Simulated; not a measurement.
Computed results, one entry a study.

```
! title: CaO (Lime, Fm-3m): phonons and vibrational spectra
! method: DFT LDA, scalar-relativistic, plane waves, PAW
! program: unnamed code
! settings of one run: cutoff 420 eV, 8×8×8 k-mesh, 4×4×4 q-mesh, fixed occupations
! cost: 4 runs, 1.8 min in all on 4 threads of Arm Neoverse N1, shared host (the runs of this entry)
! notes: With the macroscopic field of the longitudinal modes the top of the zone-centre spectrum lies at 569 cm⁻¹, against 290 cm⁻¹ without it. These are harmonic frequencies at zero temperature: anharmonic shifts, linewidths and thermal expansion are left out.
! space group after relaxation (within 0.01 Å): Fm-3m
! volume per atom: 13.0 Å³
! gap on the k-mesh: 3.45 eV
! highest optical mode at the zone centre (no LO-TO term): 290 cm⁻¹
! top of the zone-centre spectrum with the field: 569 cm⁻¹
! lowest optical zone-centre mode: 290 cm⁻¹
! mean high-frequency dielectric constant: 3.88
! mean static dielectric constant: 14.9
! largest Born charge (third of the trace): 2.37 e
! lowest mode on the q mesh (acoustic modes at Γ apart): 137 cm⁻¹
! highest frequency on the path or at a solved wavevector: 569 cm⁻¹
! zero-point energy per atom: 55.9 meV
! heat capacity at 300 K: 20.8 J/(mol atoms K)
! vibrational entropy at 300 K: 19.5 J/(mol atoms K)
! Debye temperature (second moment): 587 K
! imaginary modes on the 4×4×4 q mesh: none
CELL_PARAMETERS angstrom
0.00000 2.35390 2.35390
2.35390 0.00000 2.35390
2.35390 2.35390 0.00000
ATOMIC_POSITIONS crystal
Ca 0.00000 0.00000 0.00000
O 0.50000 0.50000 0.50000
```

[Logs are printed without paths, hosts, clocks, repeated set-up lines and the standing remarks that a program may print on its own settings, such as how far it seeks lower states.]

[Hosts, paths, dates, database ids (printed as entryN), source tags and the programs' standing remarks are cut or masked in the printed files.]
